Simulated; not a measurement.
# Collinear magnetic orders of CrTe4Au, part 2 of 2

Wanted: the moments of CrTe4Au and the energy of each order that was tried.

Plane-wave spin-polarised DFT; first run at LDA with U = 2.1 eV on Cr d; each input names its own settings.

So far, largest site moment (μB): step 2 (run 1 (ferro +)) 3.25; step 3 (order 2, typed as antiferro q=(1/2,1/2,0) +−) 3.23; step 4 (start 3: antiferro q=(1/2,0,0) +−) 3.30.

In doubt: couplings from runs with rigid moments are approximate, which bears on exchange couplings and what follows from them.

### 5. Run 4 (antiferro q=(0,1/2,0) +−)

Level of this step: LDA with U = 2.1 eV on Cr d; plane-wave spin-polarised DFT, collinear, default PAW files, self-consistent single point.

To compare like with like, the orbital state of the lowest run so far is carried over.

The cell is doubled to 12 atoms to hold this order.

This run holds the same structure in another cell (a 11.216 → 5.608 Å, b 4.042 → 8.083 Å).

Contents of input.yaml:

```yaml
crystal:
  lattice:
    - [5.6078991734, 0.0, 0.0]
    - [0.0, 8.08328562, 0.0]
    - [-0.1448778543, 0.0, 7.5716833563]
  atoms:
    - { symbol: Cr, position: [0.0, 0.25, 0.5], spin: 3.0 }
    - { symbol: Cr, position: [0.0, 0.75, 0.5], spin: -3.0 }
    - { symbol: Te, position: [0.78514469, 0.25, 0.16999537] }
    - { symbol: Te, position: [0.78514469, 0.75, 0.16999537] }
    - { symbol: Te, position: [0.70268527, 0.0, 0.61605974] }
    - { symbol: Te, position: [0.70268527, 0.5, 0.61605974] }
    - { symbol: Te, position: [0.21485531, 0.25, 0.83000463] }
    - { symbol: Te, position: [0.21485531, 0.75, 0.83000463] }
    - { symbol: Te, position: [0.29731473, 0.0, 0.38394026] }
    - { symbol: Te, position: [0.29731473, 0.5, 0.38394026] }
    - { symbol: Au, position: [0.0, 0.0, 0.0] }
    - { symbol: Au, position: [0.0, 0.5, 0.0] }
magnetization:
  spin_polarized: true
kpoints:
  mp_grid: { grid: [6, 4, 4] }
hamiltonian:
  xc: lda
  hubbard:
    occupation_matrices:
      a0_more:
        matrix:
          - [0.7962, 0.1506, 0.0, -0.021, 0.0]
          - [0.1506, 0.8533, 0.0, 0.0268, 0.0]
          - [0.0, 0.0, 0.9283, 0.0, -0.103]
          - [-0.021, 0.0268, 0.0, 0.9749, 0.0]
          - [0.0, 0.0, -0.103, 0.0, 0.7192]
      a0_less:
        matrix:
          - [0.1714, -0.0947, 0.0, 0.0235, 0.0]
          - [-0.0947, 0.1308, 0.0, -0.0086, 0.0]
          - [0.0, 0.0, 0.0733, 0.0, 0.0683]
          - [0.0235, -0.0086, 0.0, 0.0547, 0.0]
          - [0.0, 0.0, 0.0683, 0.0, 0.2193]
    sites:
      - { site: 0, l: d, u_eff: 2.1, starting_ns: [{ spin: up, occupation_matrix: a0_more }, { spin: down, occupation_matrix: a0_less }] }
      - { site: 1, l: d, u_eff: 2.1, starting_ns: [{ spin: up, occupation_matrix: a0_less }, { spin: down, occupation_matrix: a0_more }] }
    projectors: ortho-atomic
scf:
  occupations: { method: fermi_dirac, width: 0.05 }
  lower_state_search: "off"
checkpoint:
  write: ground.run
  compress: false
  write_wavefunctions: false
  write_every: 100000
```

The run is started by

```
> dft run input.yaml --threads 4 --pin off --max-ram 8192MiB --backend cpu --events-out ev --progress --plain --runs-dir out
```

Numbers of over 12 decimals in the logs are rounded to 6 here.

What it wrote:

```text
[...]
Crystal: 12 atoms, lattice volume = 343.226 Å³
Basis set: ecut = 420 eV, 6751 PW (Γ)
Bands: 120, of which v1, the nominal top of the filled ones, is band 97 counted from 1 (96 counted from 0)
Symmetry: 4 space group operations
[...]
k-points: 42 of 96
[...]
Starting moments: Σ|m| = 6 μB on 2 of 12 sites
[...]
Free energy (F): -86991.432152 eV
[...]
Internal energy: -86991.417140 eV  (E = F + TS)
E sigma→0 (E₀):  -86991.424646 eV
Entropy (-TS):   -0.015012 eV (-1.251 meV/atom)
Fermi energy:    9.743095 eV
[...]
--- Specified on-site occupations, and those of the state reported ---
  electrons in the specified blocks: 9.8428 specified, 9.8405 found
[...]
Occupation matrices written to <dir>
[key lines of the parts left out:]
SCF converged after 16 iterations
Magnetization: 0.0000 μB (97.0000 up, 97.0000 down)
```

Run time: 53 s. Hardware: 4 threads of Arm Neoverse V1, shared host; peak memory 2.9 GiB; 3.5 min of CPU time.

The run ends antiferromagnetic, with moments up to 3.25 μB, 1.16 meV an atom below the first run in free energy.

### 6. Start 5: ferro +

An open shell under U can end in several orbital states, so this order is run again from the occupation matrices of the lowest run so far.

Contents of input.yaml:

```yaml
crystal:
  lattice:
    - [5.6078991734, 0.0, 0.0]
    - [0.0, 4.04164281, 0.0]
    - [-0.1448778543, 0.0, 7.5716833563]
  atoms:
    - { symbol: Cr, position: [0.0, 0.5, 0.5], spin: 3.0 }
    - { symbol: Te, position: [0.78514469, 0.5, 0.16999537] }
    - { symbol: Te, position: [0.70268527, 0.0, 0.61605974] }
    - { symbol: Te, position: [0.21485531, 0.5, 0.83000463] }
    - { symbol: Te, position: [0.29731473, 0.0, 0.38394026] }
    - { symbol: Au, position: [0.0, 0.0, 0.0] }
magnetization:
  spin_polarized: true
kpoints:
  mp_grid: { grid: [6, 8, 4] }
hamiltonian:
  xc: lda
  hubbard:
    occupation_matrices:
      a0_more:
        matrix:
          - [0.7962, 0.1506, 0.0, -0.021, 0.0]
          - [0.1506, 0.8533, 0.0, 0.0268, 0.0]
          - [0.0, 0.0, 0.9283, 0.0, -0.103]
          - [-0.021, 0.0268, 0.0, 0.9749, 0.0]
          - [0.0, 0.0, -0.103, 0.0, 0.7192]
      a0_less:
        matrix:
          - [0.1714, -0.0947, 0.0, 0.0235, 0.0]
          - [-0.0947, 0.1308, 0.0, -0.0086, 0.0]
          - [0.0, 0.0, 0.0733, 0.0, 0.0683]
          - [0.0235, -0.0086, 0.0, 0.0547, 0.0]
          - [0.0, 0.0, 0.0683, 0.0, 0.2193]
    sites:
      - { site: 0, l: d, u_eff: 2.1, starting_ns: [{ spin: up, occupation_matrix: a0_more }, { spin: down, occupation_matrix: a0_less }] }
    projectors: ortho-atomic
scf:
  occupations: { method: fermi_dirac, width: 0.05 }
  lower_state_search: "off"
checkpoint:
  write: ground.run
  compress: false
  write_wavefunctions: false
  write_every: 100000
```

What it wrote:

```text
[...]
Crystal: 6 atoms, lattice volume = 171.613 Å³
Basis set: ecut = 420 eV, 3389 PW (Γ)
Bands: 60, of which v1, the nominal top of the filled ones, is band 49 counted from 1 (48 counted from 0)
Symmetry: 4 space group operations
[...]
k-points: 70 of 192
[...]
Starting moments: Σ|m| = 3 μB on 1 of 6 sites
[...]
Free energy (F): -43495.709121 eV
[...]
Internal energy: -43495.699766 eV  (E = F + TS)
E sigma→0 (E₀):  -43495.704444 eV
Entropy (-TS):   -0.009354 eV (-1.559 meV/atom)
Fermi energy:    9.717151 eV
[...]
--- Specified on-site occupations, and those of the state reported ---
  electrons in the specified blocks: 4.9214 specified, 4.9218 found
[...]
Occupation matrices written to <dir>
[key lines of the parts left out:]
SCF converged after 19 iterations
Magnetization: 3.0638 μB (50.0319 up, 46.9681 down)
```

Elapsed: 54 s, on 4 threads; peak memory 1.4 GiB; 3.5 min of CPU time.

The run ends ferromagnetic, with moments up to 3.25 μB.

It ends on the same state as the earlier run of this order.

### 7. Start 6: antiferro q=(1/2,1/2,0) +−

The same order again, its shells started from the orbital state of the lowest run.

Contents of input.yaml:

```yaml
crystal:
  lattice:
    - [11.2157983468, 0.0, 0.0]
    - [5.6078991734, 4.04164281, 0.0]
    - [-0.1448778543, 0.0, 7.5716833563]
  atoms:
    - { symbol: Cr, position: [0.75, 0.5, 0.5], spin: 3.0 }
    - { symbol: Cr, position: [0.25, 0.5, 0.5], spin: -3.0 }
    - { symbol: Te, position: [0.142572345, 0.5, 0.16999537] }
    - { symbol: Te, position: [0.642572345, 0.5, 0.16999537] }
    - { symbol: Te, position: [0.351342635, 0.0, 0.61605974] }
    - { symbol: Te, position: [0.851342635, 0.0, 0.61605974] }
    - { symbol: Te, position: [0.857427655, 0.5, 0.83000463] }
    - { symbol: Te, position: [0.357427655, 0.5, 0.83000463] }
    - { symbol: Te, position: [0.148657365, 0.0, 0.38394026] }
    - { symbol: Te, position: [0.648657365, 0.0, 0.38394026] }
    - { symbol: Au, position: [0.0, 0.0, 0.0] }
    - { symbol: Au, position: [0.5, 0.0, 0.0] }
magnetization:
  spin_polarized: true
kpoints:
  mp_grid: { grid: [4, 8, 4] }
hamiltonian:
  xc: lda
  hubbard:
    occupation_matrices:
      a0_more:
        matrix:
          - [0.7962, 0.1506, 0.0, -0.021, 0.0]
          - [0.1506, 0.8533, 0.0, 0.0268, 0.0]
          - [0.0, 0.0, 0.9283, 0.0, -0.103]
          - [-0.021, 0.0268, 0.0, 0.9749, 0.0]
          - [0.0, 0.0, -0.103, 0.0, 0.7192]
      a0_less:
        matrix:
          - [0.1714, -0.0947, 0.0, 0.0235, 0.0]
          - [-0.0947, 0.1308, 0.0, -0.0086, 0.0]
          - [0.0, 0.0, 0.0733, 0.0, 0.0683]
          - [0.0235, -0.0086, 0.0, 0.0547, 0.0]
          - [0.0, 0.0, 0.0683, 0.0, 0.2193]
    sites:
      - { site: 0, l: d, u_eff: 2.1, starting_ns: [{ spin: up, occupation_matrix: a0_more }, { spin: down, occupation_matrix: a0_less }] }
      - { site: 1, l: d, u_eff: 2.1, starting_ns: [{ spin: up, occupation_matrix: a0_less }, { spin: down, occupation_matrix: a0_more }] }
    projectors: ortho-atomic
scf:
  occupations: { method: fermi_dirac, width: 0.05 }
  lower_state_search: "off"
checkpoint:
  write: ground.run
  compress: false
  write_wavefunctions: false
  write_every: 100000
```

What it wrote:

```text
[...]
Crystal: 12 atoms, lattice volume = 343.226 Å³
Basis set: ecut = 420 eV, 6745 PW (Γ)
Bands: 120, of which v1, the nominal top of the filled ones, is band 97 counted from 1 (96 counted from 0)
Symmetry: 4 space group operations
[...]
k-points: 46 of 128
[...]
Starting moments: Σ|m| = 6 μB on 2 of 12 sites
[...]
Free energy (F): -86991.376341 eV
[...]
Internal energy: -86991.360224 eV  (E = F + TS)
E sigma→0 (E₀):  -86991.368282 eV
Entropy (-TS):   -0.016117 eV (-1.343 meV/atom)
Fermi energy:    9.715707 eV
[...]
--- Specified on-site occupations, and those of the state reported ---
  electrons in the specified blocks: 9.8428 specified, 9.8389 found
[...]
Occupation matrices written to <dir>
[key lines of the parts left out:]
SCF converged after 17 iterations
Magnetization: 0.0000 μB (97.0000 up, 97.0000 down)
```

The job ended after 1.9 min (4 threads; peak memory 3.3 GiB; 7.7 min of CPU time).

The run ends antiferromagnetic, with moments up to 3.23 μB, 3.49 meV an atom above the first run in free energy.

It ends on the same state as the earlier run of this order.

### 8. The states side by side

Lowest of the starts tried; no proof of the ground state. Ranking, by row:

```csv
typed order,final state,order kept,energy over the lowest (meV an atom),energy (meV a magnetic atom),largest moment (μB),net moment (μB a cell),atoms
"antiferro q=(1/2,0,0) +-",antiferromagnetic,yes,0,0,3.297,0,12
"antiferro q=(0,1/2,0) +-",antiferromagnetic,yes,5.88,35.28,3.25,0,12
ferro +,ferromagnetic,yes,7.039,42.23,3.253,3.064,6
"antiferro q=(1/2,1/2,0) +-",antiferromagnetic,yes,10.53,63.18,3.233,0,12
```

### 9. Do the couplings give these energies?

Couplings from a run on the lowest state (rigid moments), the nearest shells, then any above a tenth of the largest J:

| pair | distance (Å) | mean J (meV) | range within the shell (meV) |
| --- | --- | --- | --- |
| Cr–Cr | 4.04 | 6.34 | 0 |
| Cr–Cr | 5.61 | -1.49 | 0 |
| Cr–Cr | 6.91 | -4.24 | 0 |
| Cr–Cr | 7.57 | 0.0789 | 0 |
| Cr–Cr | 8.08 | 0.365 | 0 |
| Cr–Cr | 8.58 | -0.867 | 0 |
| Cr–Cr | 9.34 | -0.947 | 0 |
| Cr–Cr | 9.51 | -0.174 | 0 |

With E = −Σ J e·e over ordered pairs, summed pair by pair out to 11.22 Å, the orders cost (meV a magnetic atom):

```
               typed order  self-consistent  from the couplings
  antiferro q=(1/2,0,0) +-              0.0                 0.0
  antiferro q=(0,1/2,0) +-             35.3                27.1
                   ferro +             42.2                42.2
antiferro q=(1/2,1/2,0) +-             63.2                52.0
```

### 10. Results

* lowest state found: antiferromagnetic (typed antiferro q=(1/2,0,0) +−)
* largest site moment in that state: 3.30 μB
* net moment a cell in that state: 0 μB
* next state: antiferromagnetic, 35.3 meV a magnetic atom higher

What this shows: Of the runs that finished, the antiferromagnetic state from the start «antiferro q=(1/2,0,0) +−» lies lowest, with moments up to 3.30 μB, 35 meV a magnetic atom below the next, another antiferromagnetic state. The moments on Cr change by no more than 2 % between the orders, so they keep their size. A coupling run on the lowest state with moments reads a negative rotation (-5.8 meV a cell at q = (0.00, 0.00, -0.50) of its cell, a point of a coarse mesh), so another order, collinear or not, may lie lower; for orders in the ranking the self-consistent energies outweigh this reading. The couplings rank the orders as the self-consistent runs do; the largest miss is 11.1 meV, on an order at 63.2 meV.

What this leaves open: The k meshes of the cells are not all equivalent, which blurs small differences. Only free energies at a smearing of 0.05 eV are compared; with states at the Fermi level the differences shift at zero width. Only 4 distinct end states were reached, which is no proof of the ground state: further patterns and wavevectors are not in the ranking. The cell is a computed entry of a database, at its computed volume; whether it is the phase that this substance takes at low temperature was not checked, so the results belong to this structure alone. The program's own search for lower states was off in the run that this rests on. This state has no gap, for one spin at least. Whether the real crystal is a metal was not checked: correlation or a distortion that this level or cell lacks can open a gap in such compounds, and a U can create order in a metal.

[Logs and program files are shortened in this print: banners, set-up blocks, solver, clock and traceback lines can be left out without a mark of their own.]

[Logs are printed without paths, hosts, clocks, repeated set-up lines and the standing remarks that a program may print on its own settings, such as how far it seeks lower states.]

[Hosts, paths, dates, database ids (printed as entryN), source tags and the programs' standing remarks are cut or masked in the printed files.]

[Where a cell is said to come from a database of computed structures, the database is the Materials Project.]
